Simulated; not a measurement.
# EuMgAg: which magnetic order is lowest

Does EuMgAg prefer parallel or opposed moments?

Main program and level: unnamed code; PBEsol with U = 6 eV on Eu f; plane-wave spin-polarised DFT, collinear, default PAW files, self-consistent single point.

## (1) The starting structure

It takes space group Pnma (No. 62, orthorhombic). Conventional cell: a = 7.656 Å, b = 4.650 Å, c = 8.807 Å, α = 90.00°, β = 90.00°, γ = 90.00°. Nearest to Eu lie 5 Ag at 3.22 to 3.33 Å and 5 Mg at 3.46 to 3.58 Å. Nearest to Mg lie 4 Ag at 2.85 to 2.97 Å and 2 Mg at 3.30 Å and 5 Eu at 3.46 to 3.58 Å. Ag has 4 Mg at 2.85 to 2.97 Å and 5 Eu at 3.22 to 3.33 Å nearest. Farther neighbours are not listed.

## (2) Order 1, typed as ferro ++++

The first start has every moment pointing the same way.

Input file input.yaml:

```yaml
crystal:
  lattice:
    - [7.65597079, 0.0, 0.0]
    - [0.0, 4.64988515, 0.0]
    - [0.0, 0.0, 8.80720432]
  atoms:
    - { symbol: Eu, position: [0.53372991, 0.25, 0.82271865], spin: 7.0 }
    - { symbol: Eu, position: [0.46627009, 0.75, 0.17728135], spin: 7.0 }
    - { symbol: Eu, position: [0.96627009, 0.75, 0.32271865], spin: 7.0 }
    - { symbol: Eu, position: [0.03372991, 0.25, 0.67728135], spin: 7.0 }
    - { symbol: Mg, position: [0.63658678, 0.25, 0.44022192] }
    - { symbol: Mg, position: [0.36341322, 0.75, 0.55977808] }
    - { symbol: Mg, position: [0.86341322, 0.75, 0.94022192] }
    - { symbol: Mg, position: [0.13658678, 0.25, 0.05977808] }
    - { symbol: Ag, position: [0.77120686, 0.25, 0.1242998] }
    - { symbol: Ag, position: [0.22879314, 0.75, 0.8757002] }
    - { symbol: Ag, position: [0.72879314, 0.75, 0.6242998] }
    - { symbol: Ag, position: [0.27120686, 0.25, 0.3757002] }
magnetization:
  spin_polarized: true
kpoints:
  mp_grid: { grid: [6, 8, 4] }
hamiltonian:
  xc: pbesol
  hubbard:
    sites: [{ species: Eu, l: f, u_eff: 6.0 }]
    projectors: ortho-atomic
scf:
  occupations: { method: fermi_dirac, width: 0.15 }
checkpoint:
  write: ground.run
  compress: false
  write_wavefunctions: false
  write_every: 100000
```

On the command line:

```bash
$ dft run input.yaml --threads 4 --pin off --max-ram 16384MiB --backend cpu --events-out ev --progress --plain --runs-dir out
```

Numbers of over 12 decimals in the logs are rounded to 6 here.

What it wrote:

```text
band count auto-derived: 131 (N_el = 184.0; filled up to band 92; 128 by the electrons, moments and atoms)
Engine: dft, aarch64-unknown-linux-gnu
Pseudopotentials: kind: paw
Pseudopotential: Eu, paw, valence charge 17, recommended cutoff 420 eV (normal), Eu.paw
Pseudopotential: Mg, paw, valence charge 10, recommended cutoff 420 eV (normal), Mg.paw
Pseudopotential: Ag, paw, valence charge 19, recommended cutoff 420 eV (normal), Ag.paw
Functional definition: PBEsol
  exchange = pbesol_x
  correlation = pbesol_c
Crystal: 12 atoms, lattice volume = 313.531 Å³
Basis set: ecut = 420 eV, 6123 PW (Γ)
Bands: 131, of which v1, the nominal top of the filled ones, is band 92 counted from 1 (91 counted from 0)
Symmetry: 8 space group operations
Space group: Pnma (ITA 62), of the structure as read, at distance tolerance 6.8e-5 Å
Magnetic group: BNS 62.441 (UNI 539), of the structure as read, at distance tolerance 6.8e-5 Å
k-points: 60 of 192
Non-local potential: Eu, projectors of the file, l = 0: 3, l = 1: 2, l = 2: 2, l = 3: 3
Non-local potential: Mg, projectors of the file, l = 0: 3, l = 1: 2, l = 2: 1
Non-local potential: Ag, projectors of the file, l = 0: 3, l = 1: 2, l = 2: 2, l = 3: 1
PAW form: soft (Blöchl's): semilocal exchange-correlation on the pseudo side does not see the compensation charge
PAW frozen core: Eu, regenerated for the run's functional, and the local potential with it (the file was generated under x = pbe(κ = 0.804, μ = 0.219515), c = pbe(β = 0.066725))
PAW frozen core: Mg, regenerated for the run's functional, and the local potential with it (the file was generated under x = pbe(κ = 0.804, μ = 0.219515), c = pbe(β = 0.066725))
PAW frozen core: Ag, regenerated for the run's functional, and the local potential with it (the file was generated under x = pbe(κ = 0.804, μ = 0.219515), c = pbe(β = 0.066725))
PAW one-centre angular grid: Eu, 590 points (default); XC on 64 Gauss nodes
PAW one-centre angular grid: Mg, 110 points (default); XC on 64 Gauss nodes
PAW one-centre angular grid: Ag, 590 points (default); XC on 64 Gauss nodes
Initial density: superposition of atomic densities (chi_scale 0.1, normalization cell, long waves kept (reshape's long-wave potential 0.01 eV rms))
Initial wavefunctions: pseudopotential atomic-orbital guess
Functional: x = pbesol(κ = 0.804, μ = 0.123457), c = pbesol(β = 0.046)
SCF iter   1: F=—  HF=-72402.062807 eV  |F-HF|=—  |Δ(HF+E_count)|=         —  Δρ=8.59e-2 (↑8.59e-2 ↓6.76e-2)  dr2=9.13e1  dr2_m=2.65e0  M=28.909 μB ∫|m|=29.262 μB  β_m=0.30  ethr=3.10e-3  ⟨swp⟩=6.0  Hψ=53843  notcnv=0  defer=118
preconditioner: auto → Kerker (q_TF=auto, 2.496 Å⁻¹)  [metal: Δε(μ)=0.008 eV  Ē_g=10.513 eV  σ=0.150 eV  W_gap=0.01  n_scr=74 (ndim 8)  ℏωp=22.2 eV  f_vac=0.000  D(μ)=9.25/eV (n_scr^D=72)]
spin=Collinear: Kerker preconditioning applied to the charge; magnetization (m = ρ↑ − ρ↓) channel mixes plain (no charge-response kernel on spin).
SCF iter   2: F=—  HF=-72393.643604 eV  |F-HF|=—  |Δ(HF+E_count)|=    8.42e0  Δρ=3.50e-2 (↑3.50e-2 ↓2.31e-2)  dr2=9.17e0  dr2_m=9.99e-1  M=28.823 μB ∫|m|=28.929 μB  β_m=0.35  ethr=3.10e-3  ⟨swp⟩=3.9  Hψ=36612  notcnv=0  defer=7
SCF iter   3: F=—  HF=-72395.804620 eV  |F-HF|=—  |Δ(HF+E_count)|=    2.16e0  Δρ=1.98e-2 (↑1.98e-2 ↓1.24e-2)  dr2=2.75e0  dr2_m=3.01e-1  M=29.023 μB ∫|m|=29.089 μB  β_m=0.67  ethr=3.10e-3  ⟨swp⟩=4.0  Hψ=29989  notcnv=0  defer=1
SCF iter   4: F=—  HF=-72397.019680 eV  |F-HF|=—  |Δ(HF+E_count)|=    1.22e0  Δρ=5.04e-3 (↑5.04e-3 ↓4.95e-3)  dr2=3.09e-1  dr2_m=9.29e-3  M=29.259 μB ∫|m|=29.298 μB  β_m=0.64  ethr=1.49e-3  ⟨swp⟩=4.5  Hψ=44154  notcnv=0  defer=4
SCF iter   5: F=—  HF=-72397.110845 eV  |F-HF|=—  |Δ(HF+E_count)|=   9.12e-2  Δρ=3.24e-3 (↑3.24e-3 ↓2.07e-3)  dr2=5.82e-2  dr2_m=6.45e-3  M=29.227 μB ∫|m|=29.272 μB  β_m=0.82  ethr=1.68e-4  ⟨swp⟩=2.9  Hψ=25793  notcnv=0  defer=1
SCF iter   6: F=—  HF=-72397.162048 eV  |F-HF|=—  |Δ(HF+E_count)|=   5.12e-2  Δρ=5.64e-4 (↑4.97e-4 ↓5.64e-4)  dr2=5.52e-3  dr2_m=1.51e-4  M=29.203 μB ∫|m|=29.250 μB  β_m=0.87  ethr=3.16e-5  ⟨swp⟩=2.3  Hψ=25705  notcnv=0
SCF iter   7: F=—  HF=-72397.168746 eV  |F-HF|=—  |Δ(HF+E_count)|=   6.70e-3  Δρ=7.29e-4 (↑7.29e-4 ↓2.28e-4)  dr2=2.03e-3  dr2_m=3.18e-4  M=29.198 μB ∫|m|=29.246 μB  β_m=0.93  ethr=3.00e-6  ⟨swp⟩=2.1  Hψ=25747  notcnv=0
SCF iter   8: F=—  HF=-72397.169266 eV  |F-HF|=—  |Δ(HF+E_count)|=   5.20e-4  Δρ=8.81e-5 (↑8.81e-5 ↓5.28e-5)  dr2=7.03e-5  dr2_m=4.31e-6  M=29.204 μB ∫|m|=29.253 μB  β_m=0.96  ethr=1.10e-6  ⟨swp⟩=2.0  Hψ=25783  notcnv=0
SCF iter   9: F=—  HF=-72397.169258 eV  |F-HF|=—  |Δ(HF+E_count)|=   7.74e-6  Δρ=4.33e-5 (↑4.33e-5 ↓3.37e-5)  dr2=1.74e-5  dr2_m=8.95e-7  M=29.209 μB ∫|m|=29.258 μB  β_m=0.98  ethr=3.82e-8  ⟨swp⟩=2.0  Hψ=23225  notcnv=0
Initial density: handed on by an earlier stage of this run
iter 1 solved again at ethr=9.94e-9 eV; its pass at ethr=5.43e-7 eV (dr2=1.83e-5 eV) is discarded
SCF iter   1: F=—  HF=-72397.169300 eV  |F-HF|=—  |Δ(HF+E_count)|=         —  Δρ=5.74e-5 (↑5.74e-5 ↓3.34e-5)  dr2=2.96e-5  dr2_m=1.75e-6  M=29.206 μB ∫|m|=29.255 μB  ethr=9.94e-9  ⟨swp⟩=2.5  Hψ=124847  notcnv=0
iteration 1: the SCF starts in the orbital order of the open f shells that the search before it chose, by its bands or by converging an SCF in each of two, with that order's moments; no other order was found more than 0.2 meV higher (one found slightly lower counts as degenerate)
preconditioner: auto → Kerker (q_TF=auto, 2.496 Å⁻¹)  [metal: Δε(μ)=0.003 eV  Ē_g=11.466 eV  σ=0.150 eV  W_gap=0.00  n_scr=74 (ndim 8)  ℏωp=22.2 eV  f_vac=0.000  D(μ)=7.36/eV (n_scr^D=42)]
spin=Collinear: Kerker preconditioning applied to the charge; magnetization (m = ρ↑ − ρ↓) channel mixes plain (no charge-response kernel on spin).
SCF iter   2: F=—  HF=-72397.169344 eV  |F-HF|=—  |Δ(HF+E_count)|=         —  Δρ=1.09e-4 (↑1.09e-4 ↓8.85e-5)  dr2=1.84e-4  dr2_m=1.57e-6  M=29.210 μB ∫|m|=29.259 μB  β_m=0.30  ethr=9.94e-9  ⟨swp⟩=3.0  Hψ=28965  notcnv=0
Mixer restart at iter 2: flushing history
SCF iter   3: F=—  HF=-72397.169312 eV  |F-HF|=—  |Δ(HF+E_count)|=   3.26e-5  Δρ=4.52e-5 (↑4.52e-5 ↓3.91e-5)  dr2=5.87e-5  dr2_m=1.01e-7  M=29.209 μB ∫|m|=29.259 μB  β_m=0.40  ethr=9.94e-9  ⟨swp⟩=2.0  Hψ=26350  notcnv=0
SCF iter   4: F=—  HF=-72397.169301 eV  |F-HF|=—  |Δ(HF+E_count)|=   1.09e-5  Δρ=1.59e-5 (↑1.59e-5 ↓1.49e-5)  dr2=1.32e-5  dr2_m=5.69e-8  M=29.210 μB ∫|m|=29.259 μB  β_m=0.62  ethr=9.94e-9  ⟨swp⟩=2.0  Hψ=21033  notcnv=0
SCF iter   5: F=—  HF=-72397.169298 eV  |F-HF|=—  |Δ(HF+E_count)|=   3.07e-6  Δρ=9.92e-6 (↑9.92e-6 ↓5.42e-6)  dr2=1.53e-6  dr2_m=5.60e-8  M=29.210 μB ∫|m|=29.259 μB  β_m=0.61  ethr=7.17e-9  ⟨swp⟩=2.0  Hψ=18488  notcnv=0
SCF iter   6: F=—  HF=-72397.169297 eV  |F-HF|=—  |Δ(HF+E_count)|=   4.03e-7  Δρ=2.92e-6 (↑2.78e-6 ↓2.92e-6)  dr2=1.49e-7  dr2_m=1.93e-9  M=29.210 μB ∫|m|=29.259 μB  β_m=0.81  ethr=8.32e-10  ⟨swp⟩=2.0  Hψ=18752  notcnv=0
SCF iter   7: F=-72397.169297 eV  HF=-72397.169297 eV  |F-HF|=2.71e-9  |Δ(HF+E_count)|=   2.92e-8  Δρ=8.32e-7 (↑7.66e-7 ↓8.32e-7)  dr2=8.40e-9  dr2_m=1.45e-10  M=29.210 μB ∫|m|=29.259 μB  ethr=5.43e-11  ⟨swp⟩=3.4  Hψ=52325  notcnv=0
SCF 1 converged in 7 iterations: F = -72397.169297 eV  dr2 = 8.40e-9
  greatest PAW one-centre occupation: 1.001 electrons in one spin orbital (limit 2), on the Ag atom at site 11 (counted from 0), in its partial waves of l = 0
SCF converged after 16 iterations (9 of them in the search for the orbital order of the open f shells)
Magnetization: 29.2095 μB (106.6048 up, 77.3952 down)
Absolute magnetization: 29.2638 μB (∫|ρ↑−ρ↓|, with the PAW one-centre terms)
Spin contamination: 0.2037 ħ² per cell (⟨S²⟩ above its minimum at these occupations)
Per-site moments (μB) at R_I (Å): [(6.962324, 1.327734), (6.962324, 1.327734), (6.962324, 1.327734), (6.962324, 1.327734), (0.013734, 1.177470), (0.013734, 1.177470), (0.013734, 1.177470), (0.013734, 1.177470), (0.00690543, 1.177470), (0.00690543, 1.177470), (0.00690543, 1.177470), (0.00690543, 1.177470)]
Free energy (F): -72397.169297 eV
Harris-Foulkes:  -72397.169297 eV  (|F-HF|=2.71e-9)
Internal energy: -72396.630773 eV  (E = F + TS)
E sigma→0 (E₀):  -72396.900035 eV
Entropy (-TS):   -0.538524 eV (-44.877 meV/atom)
Fermi energy:    10.222519 eV
--- Per-component energies (eV) ---
  E_band       = -2875.272055
  E_kinetic    = 3806.467818
  E_local      = -26137.875319  (includes V_loc(G=0)·N_el)
  E_nonlocal   = 2648.755561
  E_hartree    = 10722.600024
  E_xc         = -1545.089294
  E_vxc        = -1885.239790  (∫ρ·V_xc dr)
  E_hubbard    = 0.581649  (on-site DFT+U / exact-exchange correction)
  E_vhub       = -82.370820  (the Hubbard potential's part of the band-sum identity)
  E_paw        = -41627.980784  (= ΣΔE_a)
  E_vpaw       = -2670.222871  (= ΣTr[D̂ρ^β])
  E_aug_tail   = 0.001143  (compensation charges beyond the density's cutoff)
  E_ewald      = -20267.965303
  E_core_change = 3.873730  (= ΣΔE_core)
  E_smearing   = -0.538524  (= −TS)
  E_closure    = -0.000000  (closes the sum)
  Σ components = -72397.169297   (vs F -72397.169297, Δ=0.00e0)
--- Band table (eV; the first three rows and the last of 120) ---
  k-point 0 ↑: bands = [... 88 lower, 8.1223, 8.1293, 8.1295, 8.1412, 8.1424, 8.1477, 8.1543, 8.1601, ... 35 higher]
  k-point 1 ↑: bands = [... 88 lower, 8.1259, 8.1262, 8.1341, 8.1481, 8.1492, 8.1500, 8.1588, 8.1635, ... 35 higher]
  k-point 2 ↑: bands = [... 88 lower, 8.1296, 8.1296, 8.1488, 8.1488, 8.1536, 8.1536, 8.1594, 8.1594, ... 35 higher]
  k-point 59 ↓: bands = [... 88 lower, 13.3342, 13.3342, 13.3342, 13.3342, 14.8309, 14.8309, 14.8309, 14.8309, ... 35 higher]
Occupation matrices written to <dir>
```

The job ended after 6.3 min (4 threads of Arm Neoverse V1, shared host; peak memory 3.8 GiB).

Site moment by atom:

| atom | site moment (μB) |
| --- | --- |
| Eu1 | 6.96 |
| Eu2 | 6.96 |
| Eu3 | 6.96 |
| Eu4 | 6.96 |
| Mg5 | 0.01 |
| Mg6 | 0.01 |
| Mg7 | 0.01 |
| Mg8 | 0.01 |
| Ag9 | 0.01 |
| Ag10 | 0.01 |
| Ag11 | 0.01 |
| Ag12 | 0.01 |

The run ends ferromagnetic, with moments up to 6.96 μB.

[end of part 1 of 3]

[Logs and program files are shortened in this print: banners, set-up blocks, solver, clock and traceback lines can be left out without a mark of their own.]

[Logs are printed without paths, hosts, clocks, repeated set-up lines and the standing remarks that a program may print on its own settings, such as how far it seeks lower states.]

[Hosts, paths, dates, database ids (printed as entryN), source tags and the programs' standing remarks are cut or masked in the printed files.]

[Where a cell is said to come from a database of computed structures, the database is the Materials Project.]
